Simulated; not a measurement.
# TiSeO (model structure): convergence and level of theory in optics

Settings are changed, step by step, from a base run on TiSeO (model structure). The cell was made here by substitution or stacking, whether or not such a phase is known.

Method: DFT, PBE, plane-wave PAW, default files, scalar-relativistic, independent-particle optical response without local fields.

## Step 1: Set-up

The cell holds 3 atoms: 1 Se, 1 Ti and 1 O. Cell: a = 3.170 Å, b = 3.170 Å, c = 29.108 Å, α = 90.0°, β = 90.0°, γ = 120.0°. All S replaced by O in a single layer of TiSeS. Vacuum lies along c. The height across the vacuum is the one that the program set for its solve, not the one typed.

## Step 2: Relaxation

Spectra hang on bond lengths, so the cell is first brought to its minimum.

This step: DFT, PBE, plane-wave PAW, default files, scalar-relativistic, relaxation.

File input.yaml:

```yaml
crystal:
  lattice:
    - [3.17024667, 0.0, 0.0]
    - [-1.58512333, 2.74551415, 0.0]
    - [0.0, 0.0, 18.92030911]
  atoms:
    - { symbol: Se, position: [0.66666667, 0.33333333, 0.57013807] }
    - { symbol: Ti, position: [0.0, 0.0, 0.49375367] }
    - { symbol: O, position: [0.33333333, 0.66666667, 0.42986193] }
  periodic: [true, true, false]
kpoints:
  mp_grid: { grid: [10, 10, 1] }
scf:
  occupations: { method: fermi_dirac, width: 0.05 }
hamiltonian:
  xc: pbe
  pseudopotentials: { kind: paw }
output:
  forces: true
  stress: true
relax:
  f_tol: 0.02
  max_steps: 50
  cell: {}
```

Launch:

```console
$ dft run input.yaml --threads 4 --pin off --max-ram 8192MiB --backend cpu --events-out ev --progress --plain --runs-dir out
```

Numbers of over 12 decimals in the logs are rounded to 6 here.

What it wrote:

```text
[...]
F+E_penalty+E_count = -8539.61444673 eV   max|allowed force component| = 5.133e-4 eV/Å   (the final SCF, on the basis selected at the relaxed cell)
  cell:  # Å, volume = 262.6677 Å³
    - [3.227980, -2.939321692380204e-9, 0]
    - [-1.613990, 2.795512, 0]
    - [0, 0, 29.108136]
  atoms:
    - { symbol: Se, position: [0.666667, 0.333333, 0.372479] }
    - { symbol: Ti, position: [-9.242797549637192e-18, 0, 0.311873] }
    - { symbol: O, position: [0.333333, 0.666667, 0.286589] }
[key lines of the parts left out:]
SCF converged after 7 iterations
Free energy (F): -8539.614447 eV
Fermi energy:    -4.329149 eV
P = ½ c Tr σ = 0.0032 N/m
```

Elapsed: 15 s, on 4 threads of Intel Xeon Platinum 8488C (Sapphire Rapids), shared host; peak memory 0.65 GiB.

With the open boundary the program solves in a cell lengthened to 29.1 Å along the normal; volumes below are of that cell.

Step by step:

```
step  energy less that of the first step (eV)  largest force component (eV/Å)  volume (Å³)
   1                                   0.0000                          8.1864       253.36
   2                                  -1.5458                          2.0164       260.14
   3                                  -1.6409                          0.2363       258.12
   4                                  -1.6489                          0.0468       261.80
   5                                  -1.6489                          0.0066       262.45
  6*                                  -1.6522                          0.0060       262.45
   7                                  -1.6522                          0.0005       262.67
  8*                                  -1.6522                          0.0005       262.67
```

Relaxation steps marked * repeat the geometry before them on a plane-wave basis chosen anew for their cell, so energy and pressure can jump there.

The run keeps the 6 symmetry operations that it works with, so distortions that break them were not tested.

```
cell as run  before  after  change
      a (Å)   3.170  3.228  +1.8 %
      b (Å)   3.170  3.228  +1.8 %
```

The atoms that moved most (Å, along periodic axes as changes of fractional coordinates times the final cell, across vacuum about the mean position):

```
atom     dx     dy      dz  length
 Ti2  0.000  0.000  -0.264   0.264
  O3  0.000  0.000   0.209   0.209
 Se1  0.000  0.000   0.055   0.055
```

Final coordinates:

```xyz
3
Lattice="3.2280 0.0000 0.0000 -1.6140 2.7955 0.0000 0.0000 0.0000 29.1081" Properties=species:S:1:pos:R:3
Se    1.6140    0.9318   10.8422
Ti    0.0000    0.0000    9.0780
O     0.0000    1.8637    8.3421
```

The relaxation ends with a largest force component of 5.1e-4 eV/Å.

## Step 3: Spectrum

The spectrum is a sum over vertical transitions between filled and empty bands at the fixed density, so many empty bands are needed.

This step: DFT, PBE, plane-wave PAW, default files, scalar-relativistic, independent-particle optical response without local fields.

File input.yaml:

```yaml
crystal:
  lattice:
    - [3.2279797483, -2.9e-09, 0.0]
    - [-1.6139898716, 2.7955124664, 0.0]
    - [0.0, 0.0, 29.1081358591]
  atoms:
    - { symbol: Se, position: [0.6666666667, 0.3333333333, 0.3724790521] }
    - { symbol: Ti, position: [0.0, 0.0, 0.311873066] }
    - { symbol: O, position: [0.3333333333, 0.6666666667, 0.2865888349] }
  periodic: [true, true, false]
kpoints:
  mp_grid: { grid: [12, 12, 1] }
scf:
  occupations: { method: fermi_dirac, width: 0.05 }
hamiltonian:
  xc: pbe
  pseudopotentials: { kind: paw }
output:
  optics:
    e_range: [0, 15]
    de: 0.05
    sigma: 0.1
    drude_damping: 0.1
    nscf_kmesh: { grid: [24, 24, 1] }
    bands: { spectra_wanted_up_to: 15 }
```

What it wrote:

```text
[...]
Crystal: 3 atoms, lattice volume = 262.668 Å³
Basis set: ecut = 420 eV, 5233 PW (Γ)
Bands: 21, of which v1, the nominal top of the filled ones, is band 17 counted from 1 (16 counted from 0)
[...]
k-points: 19 of 144 (time reversal used)
[...]
SCF 1 converged in 11 iterations: F = -8539.614654 eV  dr2 = 4.46e-12
[...]
SCF converged after 11 iterations
Free energy (F): -8539.614654 eV
[...]
Fermi energy:    -4.341942 eV
[...]
(head of the table of spectra)
# intraband_term = drude
# n_periodic_directions = 2
# eps1_interband_at_0(xx yy zz xy xz yz) = 9.403624 9.403624 2.341941 -0.000000 0.000000 0.000000
# eps1_interband_at_0_completed(xx yy zz) = 9.417217 9.417217 2.356574
# k_sum = mesh_cells
# eps2_relative_error = 0.0003
# drude_weight_relative_error = 0.0021
# eps1_interband_at_0_relative_error = 0.0046
# f_sum_interband_n_eff(xx yy zz) = 16.350741 16.350741 16.089102
# f_sum_interband_n_eff_momentum_only(xx yy zz) = 14.217090 14.217090 14.046334
# fermi_ev = -4.361940
# fermi_mp_grid = 24 24 1
# fermi_mp_shift = 0 0 0
# occupation_method = fermi_dirac
# smearing_width_ev = 5e-2
# drude_damping_ev = 1e-1
# drude_plasma_energy_squared_ev2(xx yy zz xy xz yz) = 0.216167 0.216167 0.000000 -0.000000 0.000000 0.000000
# drude_plasma_energy_ev(xx yy zz) = 0.464938 0.464938 0.000000
# f_sum_intraband_n_eff(xx yy zz) = 0.041180 0.041180 0.000000
# f_sum_n_eff(xx yy zz) = 16.391920 16.391920 16.089102 of n_electrons = 34.000000
```

Run time: 2 min. Hardware: 4 threads; peak memory 2.3 GiB; 7.7 min of CPU time.

This run has no spin polarisation, although Ti can carry a moment.

Numbers from this step:

| Quantity | Value |
| --- | --- |
| strongest absorbance peak | 5.046 eV |
| peak absorbance | 17.38 % |
| bands summed | 76 |
| spectra valid up to | 23.55 eV |
| program's estimate of the k-sum error in Im epsilon | 0.03 % |
| electrons in the f-sum | 16.39 |

The absorbance of the free sheet, E ∥ x or y has structure finer than the step of the table below, so its rows give means over 0.5 eV, whole bins alone (the curve runs from 0.3 to 15 eV). Peaks (eV: height): 0.70: 8.40, 2.80: 11.5, 5.05: 17.4, 6.65: 10.5, 8.90: 13.7, 9.55: 12.0, 11.25: 8.19.

Table of absorbance of the free sheet, E ∥ x or y by photon energy; means over each step:

photon energy (eV), absorbance of the free sheet, E ∥ x or y (%) and a bar from the least value:
```
      1.0        7.4 #############
      1.5        6.1 #########
      2.0        6.3 ##########
      2.5        7.9 ###############
      3.0        7.1 ############
      3.5        4.7 ####
      4.0        4.7 #####
      4.5        7.1 ############
      5.0       12.7 ##############################
      5.5       12.7 ##############################
      6.0        8.9 ##################
      6.5        8.3 ################
      7.0        3.2 
      7.5        3.4 #
      8.0        8.5 #################
      8.5       10.0 #####################
      9.0       12.0 ############################
      9.5       11.0 #########################
     10.0        9.5 ####################
     10.5        6.8 ###########
     11.0        6.8 ###########
     11.5        7.0 ############
     12.0        5.7 ########
     12.5        5.5 #######
     13.0        5.9 #########
     13.5        6.0 #########
     14.0        5.7 ########
     14.5        5.3 ######
```

## Step 4: Uniaxial strain, x -2.0 %

Deforming the cell changes overlaps and with them gaps and oscillator strengths.

Changes to input.yaml since step 3:

```diff
@@ -2,4 +2,4 @@
   lattice:
-    - [3.2279797483, -2.9e-09, 0.0]
-    - [-1.6139898716, 2.7955124664, 0.0]
+    - [3.1634201533, -2.9e-09, 0.0]
+    - [-1.5817100742, 2.7955124664, 0.0]
     - [0.0, 0.0, 29.1081358591]
@@ -11,3 +11,3 @@
 kpoints:
-  mp_grid: { grid: [12, 12, 1] }
+  mp_grid: { grid: [13, 13, 1] }
 scf:
@@ -23,3 +23,3 @@
     drude_damping: 0.1
-    nscf_kmesh: { grid: [24, 24, 1] }
+    nscf_kmesh: { grid: [22, 22, 1] }
     bands: { spectra_wanted_up_to: 15 }
```

What it wrote:

```text
[...]
Crystal: 3 atoms, lattice volume = 257.414 Å³
Basis set: ecut = 420 eV, 5077 PW (Γ)
Bands: 21, of which v1, the nominal top of the filled ones, is band 17 counted from 1 (16 counted from 0)
[...]
k-points: 49 of 169 (time reversal used)
[...]
SCF 1 converged in 11 iterations: F = -8539.598334 eV  dr2 = 3.37e-12
[...]
SCF converged after 11 iterations
Free energy (F): -8539.598334 eV
[...]
Fermi energy:    -4.273055 eV
[...]
(head of the table of spectra)
# intraband_term = drude
# n_periodic_directions = 2
[...]
# eps1_interband_at_0_completed(xx yy zz) = 10.684914 8.691410 2.358688
# k_sum = mesh_cells
# eps2_relative_error = 0.0004
# drude_weight_relative_error = 0.0044
# eps1_interband_at_0_relative_error = 0.0037
# f_sum_interband_n_eff(xx yy zz) = 16.332118 16.336994 16.094342
# f_sum_interband_n_eff_momentum_only(xx yy zz) = 14.167377 14.188647 14.034819
# fermi_ev = -4.281952
# fermi_mp_grid = 22 22 1
# fermi_mp_shift = 0 0 0
# occupation_method = fermi_dirac
# smearing_width_ev = 5e-2
# drude_damping_ev = 1e-1
[...]
# drude_plasma_energy_ev(xx yy zz) = 0.571290 0.516864 0.000000
# f_sum_intraband_n_eff(xx yy zz) = 0.060930 0.049874 0.000000
# f_sum_n_eff(xx yy zz) = 16.393048 16.386867 16.094342 of n_electrons = 34.000000
```

Run time: 2.7 min. Hardware: 4 threads; peak memory 3 GiB.

This step gave:

| Item | Value |
| --- | --- |
| strongest absorbance peak | 5.252 eV |
| peak absorbance | 14.86 % |
| bands summed | 75 |
| spectra valid up to | 23.16 eV |
| program's estimate of the k-sum error in Im epsilon | 0.04 % |

The atoms keep their fractional positions in the strained cell; they aren't relaxed.

The strongest peak goes from 5.05 to 5.25 eV, at 1.4 times the base run's time.

## Step 5: A changed input

In this try the input is made faulty on purpose, to show what that does.

File input.yaml:

```yaml
crystal:
  lattice:
    - [3.2279797483, -2.9e-09, 0.0]
    - [-1.6139898716, 2.7955124664, 0.0]
    - [0.0, 0.0, 29.1081358591]
  atoms:
    - { symbol: Se, position: [0.6666666667, 0.3333333333, 0.3724790521] }
    - { symbol: Ti, position: [0.0, 0.0, 0.311873066] }
    - { symbol: O, position: [0.3333333333, 0.6666666667, 0.2865888349] }
  periodic: [true, true, false]
kpoints:
  mp_grid: { grid: [12, 12, 1] }
scf:
  occupations: { method: fermi_dirac, width: 0.05 }
  max_iter: 60
hamiltonian:
  xc: pbe
  pseudopotentials: { kind: paw }
output:
  optics:
    e_range: [0, 15]
    de: 0.05
    sigma: 3.0
    drude_damping: 0.1
    nscf_kmesh: { grid: [24, 24, 1] }
    bands: { spectra_wanted_up_to: 15 }
```

What it wrote:

```text
[...]
Crystal: 3 atoms, lattice volume = 262.668 Å³
Basis set: ecut = 420 eV, 5233 PW (Γ)
Bands: 21, of which v1, the nominal top of the filled ones, is band 17 counted from 1 (16 counted from 0)
Symmetry: 6 space group operations
[...]
k-points: 19 of 144 (time reversal used)
[...]
SCF iter   1: F=—  HF=-8539.615188 eV  |F-HF|=—  |Δ(HF+E_count)|=         —  Δρ=2.59e-3  dr2=3.87e-2  ethr=1.77e-3  ⟨swp⟩=10.9  Hψ=2617  notcnv=0
[...]
SCF iter  11: F=-8539.614654 eV  HF=-8539.614654 eV  |F-HF|=7.82e-11  |Δ(HF+E_count)|=  1.16e-10  Δρ=4.93e-8  dr2=4.46e-12  ethr=1.00e-12  ⟨swp⟩=4.4  Hψ=1762  notcnv=0
SCF 1 converged in 11 iterations: F = -8539.614654 eV  dr2 = 4.46e-12
[...]
NSCF: frozen V_eff on 61 k-points
WARN: output.optics: on 3 of the rows wanted, those up to 15.000 eV, the energy-loss function is not bounded in the bands left out, and is left empty along some axis. In full: what the bands over the 131 summed would add to eps1, eps2 and the energy-loss function is held between a lower and an upper bound (3 Lanczos steps). eps1, eps2 and their loss function (loss_summed_bands) are given on every row as the summed ba [...]
SCF converged after 11 iterations
Free energy (F): -8539.614654 eV
[...]
Internal energy: -8539.609625 eV  (E = F + TS)
E sigma→0 (E₀):  -8539.612139 eV
Entropy (-TS):   -0.005028 eV (-1.676 meV/atom)
Fermi energy:    -4.341942 eV
[...]
--- Band table (eV; the first three rows and the last of 19) ---
  k-point 0: bands = [... 13 lower, -10.3306, -7.6388, -4.3301, -4.3301, -3.7997, -3.7997, -3.3368, -1.3658]
  k-point 1: bands = [... 13 lower, -10.2026, -7.5191, -4.9154, -4.6491, -3.9508, -3.5323, -3.0454, -1.3079]
  k-point 2: bands = [... 13 lower, -10.0175, -7.2871, -6.1237, -5.1045, -4.0378, -3.2383, -2.8608, -1.7052]
  k-point 18: bands = [... 13 lower, -9.9054, -8.4884, -7.9489, -7.5094, -4.0644, -3.5515, -3.1040, -2.3157]
  the weakly bound empty levels are not read free of the cell's end (no_gap_told)
```

Elapsed: 3.1 min, on 4 threads; peak memory 2 GiB.

The run finished. A setting was moved off its sound value on purpose, so it serves as a test and not as the result.

The fault put into the input: lines several electronvolts wide (output.optics.sigma = 3.0).

The base run's input doesn't have this fault.

The strongest peak, at 5.05 eV before, now lies at 5.96 eV, at 1.5 times the base run's time. The lines are 3 eV wide here and 0.1 eV there, which moves peaks by itself.

The absorbance of the free sheet has structure finer than the step of the table below, so its rows give means over 0.5 eV, whole bins alone (the curve runs from 0.3 to 15 eV). Peaks (eV: height): sound run 0.70: 8.40, 2.80: 11.5, 5.05: 17.4, 6.65: 10.5, 8.90: 13.7, 9.55: 12.0, 11.25: 8.19; this run 5.95: 9.20.

The runs together. Table of absorbance of the free sheet by photon energy; means over each step:

```
photon energy (eV)  sound run (%)  this run (%)
               1.0           7.38          1.30
               1.5           6.13          2.58
               2.0           6.33          4.04
               2.5           7.87          5.46
               3.0           7.05          6.68
               3.5           4.66          7.63
               4.0           4.72          8.32
               4.5           7.05          8.77
               5.0           12.7          9.03
               5.5           12.7          9.16
               6.0           8.93          9.20
               6.5           8.32          9.17
               7.0           3.25          9.12
               7.5           3.42          9.06
               8.0           8.49          8.98
               8.5           9.96          8.91
               9.0           12.0          8.81
               9.5           11.0          8.68
              10.0           9.52          8.50
              10.5           6.81          8.26
              11.0           6.85          7.96
              11.5           7.03          7.62
              12.0           5.68          7.25
              12.5           5.49          6.87
              13.0           5.93          6.49
              13.5           6.00          6.13
              14.0           5.70          5.78
              14.5           5.28          5.45
```

## Step 6: Settings drawn wide

A setting or two is moved away from the usual value to see whether the spectrum cares.

Changes to input.yaml since step 5:

```diff
@@ -14,3 +14,2 @@
   occupations: { method: fermi_dirac, width: 0.05 }
-  max_iter: 60
 hamiltonian:
@@ -22,3 +21,3 @@
     de: 0.05
-    sigma: 3.0
+    sigma: 0.1
     drude_damping: 0.1
@@ -26 +25,3 @@
     bands: { spectra_wanted_up_to: 15 }
+basis:
+  ecutwfc: "700 eV"
```

What it wrote:

```text
[...]
Crystal: 3 atoms, lattice volume = 262.668 Å³
Basis set: ecut = 700 eV, 10919 PW (Γ)
Bands: 21, of which v1, the nominal top of the filled ones, is band 17 counted from 1 (16 counted from 0)
[...]
k-points: 19 of 144 (time reversal used)
[...]
SCF 1 converged in 11 iterations: F = -8539.623178 eV  dr2 = 3.06e-12
[...]
SCF converged after 11 iterations
Free energy (F): -8539.623178 eV
[...]
Fermi energy:    -4.341865 eV
[...]
(head of the table of spectra)
# intraband_term = drude
# n_periodic_directions = 2
[...]
# eps1_interband_at_0_completed(xx yy zz) = 9.415401 9.415401 2.356682
# k_sum = mesh_cells
# eps2_relative_error = 0.0004
# drude_weight_relative_error = 0.0030
# eps1_interband_at_0_relative_error = 0.0053
# f_sum_interband_n_eff(xx yy zz) = 16.365623 16.365623 16.103868
# f_sum_interband_n_eff_momentum_only(xx yy zz) = 14.227691 14.227691 14.055904
# fermi_ev = -4.361890
# fermi_mp_grid = 24 24 1
# fermi_mp_shift = 0 0 0
# occupation_method = fermi_dirac
# smearing_width_ev = 5e-2
# drude_damping_ev = 1e-1
[...]
# drude_plasma_energy_ev(xx yy zz) = 0.464814 0.464814 0.000000
# f_sum_intraband_n_eff(xx yy zz) = 0.041158 0.041158 0.000000
# f_sum_n_eff(xx yy zz) = 16.406781 16.406781 16.103868 of n_electrons = 34.000000
```

Wall time 2.5 min (4 threads); peak memory 3.6 GiB.

Numbers from this step:

```
strongest absorbance peak : 5.046 eV
peak absorbance           : 17.38 %
bands summed              : 76
spectra valid up to       : 23.62 eV
electrons in the f-sum    : 16.41
```

The absorbance of the free sheet has structure finer than the step of the table below, so its rows give means over 0.5 eV, whole bins alone (the curve runs from 0.3 to 15 eV). Peaks (eV: height): base run 0.70: 8.40, 2.80: 11.5, 5.05: 17.4, 6.65: 10.5, 8.90: 13.7, 9.55: 12.0, 11.25: 8.19; settings drawn wide 0.70: 8.41, 2.80: 11.5, 5.05: 17.4, 6.65: 10.5, 8.90: 13.6, 9.55: 12.0, 11.25: 8.20.

The runs together. Table of absorbance of the free sheet by photon energy; means over each step:

```
photon energy (eV)  base run (%)  settings drawn wide (%)
               1.0          7.38                     7.38
               1.5          6.13                     6.13
               2.0          6.33                     6.33
               2.5          7.87                     7.87
               3.0          7.05                     7.05
               3.5          4.66                     4.66
               4.0          4.72                     4.72
               4.5          7.05                     7.05
               5.0          12.7                     12.7
               5.5          12.7                     12.7
               6.0          8.93                     8.93
               6.5          8.32                     8.31
               7.0          3.25                     3.24
               7.5          3.42                     3.42
               8.0          8.49                     8.50
               8.5          9.96                     9.97
               9.0          12.0                     12.1
               9.5          11.0                     11.0
              10.0          9.52                     9.50
              10.5          6.81                     6.80
              11.0          6.85                     6.88
              11.5          7.03                     7.00
              12.0          5.68                     5.70
              12.5          5.49                     5.48
              13.0          5.93                     5.94
              13.5          6.00                     5.99
              14.0          5.70                     5.70
              14.5          5.28                     5.29
```

The strongest peak stays at 5.05 eV, at 1.3 times the base run's time.

(Part 1 of 2 ends here.)

[Logs are printed without paths, hosts, clocks, repeated set-up lines and the standing remarks that a program may print on its own settings, such as how far it seeks lower states.]

[Hosts, paths, dates, database ids (printed as entryN), source tags and the programs' standing remarks are cut or masked in the printed files.]
